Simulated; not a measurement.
**CdMoO4 (I4_1/a): a many-body input that goes wrong, and its mend**

What is wrong with this input for CdMoO4 (I4_1/a)?

Calculated with an electronic-structure code; G0W0 on LDA, plane waves, PAW.

## 1. The starting structure

The structure is tetragonal, space group I4_1/a (No. 88). Conventional cell: a = 5.156 Å, b = 5.156 Å, c = 11.196 Å, α = 90.00°, β = 90.00°, γ = 90.00°. Nearest to Cd lie 8 O at 2.40 to 2.41 Å. Nearest to Mo lie 4 O at 1.78 Å. Nearest to O lie 1 Mo at 1.78 Å and 2 Cd at 2.40 to 2.41 Å. Farther neighbours and most contacts between anions are not listed.

Geometry: measured cell, ions relaxed with LDA. The runs that relaxed it are not among those shown. The default PAW set here is soft_2. Its files were made with PBE.

## 2. First try

input.yaml

```yaml
crystal:
  lattice:
    - [-2.578, 2.578, 5.598]
    - [2.578, -2.578, 5.598]
    - [2.578, 2.578, -5.598]
  atoms:
    - { symbol: Cd, position: [0.75, 0.25, 0.5] }
    - { symbol: Cd, position: [0.0, 0.0, 0.0] }
    - { symbol: Mo, position: [0.25, 0.75, 0.5] }
    - { symbol: Mo, position: [0.5, 0.5, 0.0] }
    - { symbol: O, position: [0.0069584136, 0.907320453, 0.5872757431] }
    - { symbol: O, position: [0.657320453, 0.57004471, 0.4003620394] }
    - { symbol: O, position: [0.32004471, 0.4196826705, 0.4127242569] }
    - { symbol: O, position: [0.1696826705, 0.2569584136, 0.5996379606] }
    - { symbol: O, position: [0.7430415864, 0.342679547, 0.9127242569] }
    - { symbol: O, position: [0.092679547, 0.67995529, 0.0996379606] }
    - { symbol: O, position: [0.42995529, 0.8303173295, 0.0872757431] }
    - { symbol: O, position: [0.5803173295, 0.9930415864, 0.9003620394] }
kpoints:
  mp_grid: { grid: [4, 4, 4] }
hamiltonian:
  xc: lda
scf:
  occupations: { method: fixed }
gw:
  n_empty_bands: 4
  ecut_chi: 40
  qp_bands: [v4, c4]
  qp_kpoints: band_edges
  screening: { model: contour_deformation }
```

Launch:

```bash
$ dft run input.yaml --threads 3 --pin off --max-ram 92160MiB --backend cuda --events-out ev --progress --plain --runs-dir out --devices 1 --max-vram 13GiB
```

Numbers of over 12 decimals in the logs are rounded to 6 here.

The log of the run:

```text
GPUs: using 1 of 1 available (devices: 1).
Engine: dft, x86_64-unknown-linux-gnu
Pseudopotentials: kind: paw
Pseudopotential: Cd, paw, valence charge 20, recommended cutoff 420 eV (normal), Cd.paw
Pseudopotential: Mo, paw, valence charge 14, recommended cutoff 420 eV (normal), Mo.paw
Pseudopotential: O, paw, valence charge 6, recommended cutoff 420 eV (normal), O.paw
Functional definition: SPW92
  exchange = slater_x
  correlation = pw_c
device memory: the entry about to start is reckoned to put 4.2 GiB on a device that reports 53.1 GiB free (of which the cap on the GPU budget leaves the run 13.0 GiB)
GPU FFT provider: cuFFT
GPU libraries: cuBLAS 13.8.2, cuFFT 12.4.0, cuSOLVER 12.3.4
Crystal: 12 atoms, lattice volume = 148.819 Å³
Basis set: ecut = 420 eV, 2899 PW (Γ)
Bands: 70, of which v1, the nominal top of the filled ones, is band 58 counted from 1 (57 counted from 0)
Symmetry: 8 space group operations
Space group: I41/a (ITA 88), of the structure as read, at distance tolerance 5.3e-5 Å
k-points: 14 of 64
Non-local potential: Cd, projectors of the file, l = 0: 3, l = 1: 2, l = 2: 2, l = 3: 1
Non-local potential: Mo, projectors of the file, l = 0: 3, l = 1: 2, l = 2: 2, l = 3: 1
Non-local potential: O, projectors of the file, l = 0: 2, l = 1: 2, l = 2: 1
PAW form: soft (Blöchl's): semilocal exchange-correlation on the pseudo side does not see the compensation charge
PAW frozen core: Cd, regenerated for the run's functional, and the local potential with it (the file was generated under x = pbe(κ = 0.804, μ = 0.219515), c = pbe(β = 0.066725))
PAW frozen core: Mo, regenerated for the run's functional, and the local potential with it (the file was generated under x = pbe(κ = 0.804, μ = 0.219515), c = pbe(β = 0.066725))
PAW frozen core: O, regenerated for the run's functional, and the local potential with it (the file was generated under x = pbe(κ = 0.804, μ = 0.219515), c = pbe(β = 0.066725))
PAW one-centre angular grid: Cd, 590 points (default); XC on 64 Gauss nodes
PAW one-centre angular grid: Mo, 590 points (default); XC on 64 Gauss nodes
PAW one-centre angular grid: O, 110 points (default); XC on 64 Gauss nodes
Initial density: superposition of atomic densities (neutral atoms: chi_scale 0, normalization atom), corrected by the library's trained network
Initial wavefunctions: pseudopotential atomic-orbital guess
GPU buffer pool allocated for 91125 grid points (all kernels)
GPU transforms: local potential and band sums: pruned to the plane-wave sphere, on 45×45×45
Functional: x = slater, c = lda
SCF iter   1: F=—  HF=-30364.171983 eV  |F-HF|=—  |Δ(HF+E_count)|=         —  Δρ=1.83e-2  dr2=4.22e-1  ethr=1.77e-3  ⟨swp⟩=4.5  Hψ=3181  notcnv=0  defer=120
preconditioner: auto → Resta (q_TF=auto, 2.617 Å⁻¹)  ε∞=7.4  [insulator: Δε(μ)=2.130 eV  Ē_g=11.035 eV  n_scr=36 (ndim 8)  ℏωp=27.9 eV  f_vac=0.048  ε∞_Penn≈7.4]
SCF iter   2: F=—  HF=-30364.080065 eV  |F-HF|=—  |Δ(HF+E_count)|=   9.19e-2  Δρ=6.76e-3  dr2=7.99e-2  ethr=3.64e-4  ⟨swp⟩=2.4  Hψ=1629  notcnv=0  defer=139
SCF iter   3: F=—  HF=-30364.066215 eV  |F-HF|=—  |Δ(HF+E_count)|=   1.38e-2  Δρ=3.16e-3  dr2=1.33e-2  ethr=6.89e-5  ⟨swp⟩=2.0  Hψ=1296  notcnv=0  defer=140
SCF iter   4: F=—  HF=-30364.062839 eV  |F-HF|=—  |Δ(HF+E_count)|=   3.38e-3  Δρ=1.19e-3  dr2=2.05e-3  ethr=1.15e-5  ⟨swp⟩=2.0  Hψ=1293  notcnv=0  defer=140
SCF iter   5: F=—  HF=-30364.062313 eV  |F-HF|=—  |Δ(HF+E_count)|=   5.26e-4  Δρ=2.19e-4  dr2=8.56e-5  ethr=1.76e-6  ⟨swp⟩=2.0  Hψ=1305  notcnv=0  defer=118
SCF iter   6: F=—  HF=-30364.062310 eV  |F-HF|=—  |Δ(HF+E_count)|=   3.23e-6  Δρ=6.12e-5  dr2=5.03e-6  ethr=7.38e-8  ⟨swp⟩=2.0  Hψ=1297  notcnv=0  defer=104
SCF iter   7: F=—  HF=-30364.062312 eV  |F-HF|=—  |Δ(HF+E_count)|=   2.18e-6  Δρ=1.19e-5  dr2=2.71e-7  ethr=4.34e-9  ⟨swp⟩=1.9  Hψ=1362  notcnv=0  defer=104
[...]
eigenvalues of the whole cell's RPA ε∞ on this k-mesh (on a slab, of 1 + 4πα/V) = 2.3673, 2.6172, 2.6172; static W/v taken at q = 0 is 0.392910
  gw.qp_kpoints: band_edges: 12 of 14 stored k-points solved, in 1 pass; an edge of the gap read off the rows below is read off those points alone
    valence top: of the k-points left out ik 2 came nearest to being solved in a further pass, in band 55 (counted from 1, as in the quasiparticle table): it holds the edge there only if its correction is more favourable than any solved in that band by at least 0.489 eV; those differ by 0.111 eV
    conduction bottom: of the k-points left out ik 2 came nearest to being solved in a further pass, in band 59 (counted from 1, as in the quasiparticle table): it holds the edge there only if its correction is more favourable than any solved in that band by at least 1.305 eV; those differ by 0.354 eV
  `?` marks the rows in doubt; gw_qp.tsv's column doubts and the gw_qp event give each row's grounds
    ik  band        ε_KS         Σx   Σc(E_QP)       V_xc       Z   E_QP_lin       E_QP  E_QP is
     0    55      7.9366   -26.0043     3.7425   -21.4026  0.7048     7.0445     7.0773  root
     0    56      8.2675   -26.1547     3.7703   -21.4353  0.7064     7.2788     7.3184  root
     0    57      8.5058   -26.1662     3.8141   -21.4138  0.7064     7.5297     7.5674  root
     0    58      8.5058   -26.1662     3.8141   -21.4138  0.7064     7.5297     7.5674  root
     0    59     10.8534   -14.4905    -2.7204   -20.1118  0.7725    14.0155    13.7543  root ?
     0    60     12.1239   -16.0940    -3.0383   -21.9478  0.7481    15.2913    14.9394  root ?
     0    61     12.3906   -14.3760    -2.6231   -19.8130  0.7748    15.6012    15.2045  root ?
     0    62     12.5476   -16.9678    -2.9488   -22.6786  0.7437    15.7200    15.3097  root ?
     1    55      7.9423   -25.7954     3.8853   -20.9760  0.6948     6.9658     7.0082  root
     1    56      8.0444   -25.8132     3.9250   -20.9457  0.6955     7.0595     7.1018  root
     1    57      8.0550   -26.3558     3.7421   -21.6876  0.7068     7.0907     7.1289  root
     1    58      8.4473   -26.5599     3.7818   -21.7977  0.7086     7.4258     7.4669  root
     1    59     11.5704   -15.3959    -2.9736   -21.1571  0.7533    14.6953    14.3580  root ?
     1    60     12.3085   -16.2616    -3.0633   -22.1469  0.7477    15.5332    15.1305  root ?
     1    61     12.4132   -16.2689    -3.0146   -22.0622  0.7450    15.6267    15.1919  root ?
     1    62     12.4962   -15.5480    -2.7765   -21.3659  0.7743    16.0192    15.5375  root ?
     3    55      7.8707   -26.4938     3.7970   -21.7264  0.7042     6.8564     6.9003  root
     3    56      8.2217   -26.0558     3.8162   -21.3100  0.7032     7.2533     7.2921  root
     3    57      8.3200   -26.0788     3.8289   -21.3115  0.7026     7.3424     7.3816  root
     3    58      8.4221   -26.3323     3.7703   -21.6125  0.7084     7.4339     7.4726  root
     3    59     11.2620   -14.9005    -2.8379   -20.6112  0.7631    14.4225    14.1349  root ?
     3    60     12.1080   -15.2252    -2.7711   -20.9537  0.7702    15.4495    15.0654  root ?
     3    61     12.3102   -15.7440    -2.9142   -21.5290  0.7585    15.5869    15.1811  root ?
     3    62     12.5286   -16.8242    -3.0865   -22.6646  0.7380    15.7212    15.2824  root ?
     4    55      7.7629   -26.0650     3.9052   -21.1975  0.6941     6.7541     6.8006  root
     4    56      8.0013   -25.7396     3.8495   -21.0018  0.6970     7.0763     7.1130  root
[...]
4    59     12.0634   -16.0570    -3.0924   -21.8901  0.7424    15.1916    14.8041  root ?
     4    60     12.2141   -15.9648    -2.9664   -21.7758  0.7536    15.4621    15.0586  root ?
[...]
12    58      8.3290   -26.1597     3.7558   -21.4996  0.7077     7.3900     7.4247  root
[...]
12    62     12.5145   -16.9348    -3.1104   -22.7461  0.7359    15.6231    15.2153  root ?
    13    55      8.2746   -26.4215     3.6921   -21.7844  0.7106     7.2915     7.3296  root
    13    56      8.2746   -26.4215     3.6921   -21.7844  0.7106     7.2915     7.3296  root
    13    57      8.4010   -25.9290     3.8341   -21.1760  0.7018     7.4451     7.4820  root
    13    58      8.4010   -25.9290     3.8341   -21.1760  0.7018     7.4451     7.4820  root
    13    59     11.0668   -13.9348    -2.6532   -19.6620  0.7859    14.4358    14.1408  root ?
    13    60     11.0668   -13.9348    -2.6532   -19.6620  0.7859    14.4358    14.1408  root ?
    13    61     12.5044   -16.9812    -3.1128   -22.7800  0.7357    15.5855    15.1904  root ?
    13    62     12.5044   -16.9812    -3.1128   -22.7800  0.7357    15.5855    15.1904  root ?
[key lines of the parts left out:]
SCF converged after 8 iterations
Free energy (F): -30364.062312 eV
Fermi energy:    8.505778 eV
```

Wall time 20 s (1 × NVIDIA H100 80GB HBM3 (shared by 6 runs) with 3 threads of AMD EPYC 7R13 (Zen 3), shared host); peak memory 1.1 GiB; 16 s of CPU time.

**Diagnosis.**

The run ended normally, though the input holds a fault or crude settings.

The fault: four empty bands in G0W0. The sums over empty states are cut off almost at the gap, so screening and correlation are far from complete.

It printed a gap of 6.19 eV, which is an artefact of the settings.

## 3. A better input

Now the one-shot GW correction: screening in the RPA, then the self-energy of the levels asked for.

input.yaml, as its differences from that of step 2:

```diff
@@ -25,4 +25,4 @@
 gw:
-  n_empty_bands: 4
-  ecut_chi: 40
+  n_empty_bands: 379
+  ecut_chi: 108
   qp_bands: [v4, c4]
```

The log of the run:

```text
GPUs: using 1 of 1 available (devices: 1).
[...]
GPU FFT provider: cuFFT
GPU libraries: cuBLAS 13.8.2, cuFFT 12.4.0, cuSOLVER 12.3.4
Crystal: 12 atoms, lattice volume = 148.819 Å³
Basis set: ecut = 420 eV, 2899 PW (Γ)
Bands: 70, of which v1, the nominal top of the filled ones, is band 58 counted from 1 (57 counted from 0)
[... 1 set-up line as in the run before ...]
[...]
k-points: 14 of 64
[...]
GPU buffer pool allocated for 91125 grid points (all kernels)
[...]
SCF iter   1: F=—  HF=-30364.171983 eV  |F-HF|=—  |Δ(HF+E_count)|=         —  Δρ=1.83e-2  dr2=4.22e-1  ethr=1.77e-3  ⟨swp⟩=4.5  Hψ=3181  notcnv=0  defer=120
[...]
SCF iter   8: F=-30364.062312 eV  HF=-30364.062312 eV  |F-HF|=3.13e-9  |Δ(HF+E_count)|=   4.98e-8  Δρ=2.88e-6  dr2=1.37e-8  ethr=8.62e-11  ⟨swp⟩=8.0  Hψ=2965  notcnv=0
SCF 1 converged in 8 iterations: F = -30364.062312 eV  dr2 = 1.37e-8
[...]
0    55      7.9366   -26.0043     4.3683   -21.4026  0.7345     7.7023     7.7032  root
     0    56      8.2675   -26.1547     4.4956   -21.4353  0.7328     8.0429     8.0437  root
     0    57      8.5058   -26.1662     4.5425   -21.4138  0.7326     8.2951     8.2958  root
     0    58      8.5058   -26.1662     4.5425   -21.4138  0.7326     8.2951     8.2958  root
     0    59     10.8534   -14.4905    -4.3015   -20.1118  0.7834    12.1948    12.1732  root
     0    60     12.1239   -16.0940    -4.4025   -21.9478  0.7639    13.6094    13.5752  root
     0    61     12.3906   -14.3760    -4.1896   -19.8130  0.7714    13.6635    13.6380  root
     0    62     12.5476   -16.9678    -4.2413   -22.6786  0.7551    14.0566    14.0171  root
[...]
13    59     11.0668   -13.9348    -4.4231   -19.6620  0.7887    12.3920    12.3708  root
    13    60     11.0668   -13.9348    -4.4231   -19.6620  0.7887    12.3920    12.3708  root
    13    61     12.5044   -16.9812    -4.3286   -22.7800  0.7536    14.0154    13.9747  root
    13    62     12.5044   -16.9812    -4.3286   -22.7800  0.7536    14.0154    13.9747  root
[key lines of the parts left out:]
SCF converged after 8 iterations
Free energy (F): -30364.062312 eV
Fermi energy:    8.505778 eV
```

It took 73 s on 1 × NVIDIA H100 80GB HBM3 (shared by 6 runs) with 3 threads; peak memory 1.8 GiB.

This step gave:

```
bands summed                                 : 437
RPA ε∞ on this mesh (eigenvalues)            : 4.845, 4.997, 4.997
plane waves in the screening matrix          : 397
q-points in the mesh                         : 64
G0W0 gap on the mesh                         : 3.820 eV
k of the valence top                         : 0, 0, 0
k of the conduction bottom                   : 0.25, 0.25, -0.25
starting gap on the mesh                     : 2.298 eV
Z at the valence top                         : 0.7326
Z at the conduction bottom                   : 0.7880
least direct G0W0 gap on the computed points : 3.877 eV
```

The gap on the mesh goes from 2.30 eV to 3.82 eV, a correction of +1.52 eV. Between the two edge states, bare exchange in place of the xc potential would open the gap by 10.47 eV, and correlation takes back 8.94 eV.

## 4. Results

```yaml
first_try: converged after 20 s
better_run: G0W0 gap on the mesh 3.82 eV (4×4×4 mesh, 379 empty bands, screening to 108 eV)
```

What this shows: The second run differs in: empty bands and screening cutoff (eV). Bands and cutoff are finite, so the gap is not at the basis limit. The miss can reach some tenths of an eV and take either sign; the mesh is an error of its own. A d shell, filled or nearly so, lies near the gap. One-shot GW converges very slowly in bands there, not always from below, and on a semilocal start the gap tends to come out low; starts rich in exact exchange can overshoot instead. The many-body steps are scalar-relativistic: spin-orbit coupling is not in them.

[Paths, hosts, dates, memory and timing lines, banners, echoed tables and standing remarks are left out of the program output.]

[Logs are printed without paths, hosts, clocks, repeated set-up lines and the standing remarks that a program may print on its own settings, such as how far it seeks lower states.]

[Runs of the session that timed out or met a known fault of the program may be left out.]

[Cells called generated may have been cut or substituted from an entry of the Crystallography Open Database or the Materials Project.]

[Hosts, paths, dates, database ids (printed as entryN), source tags and the programs' standing remarks are cut or masked in the printed files.]
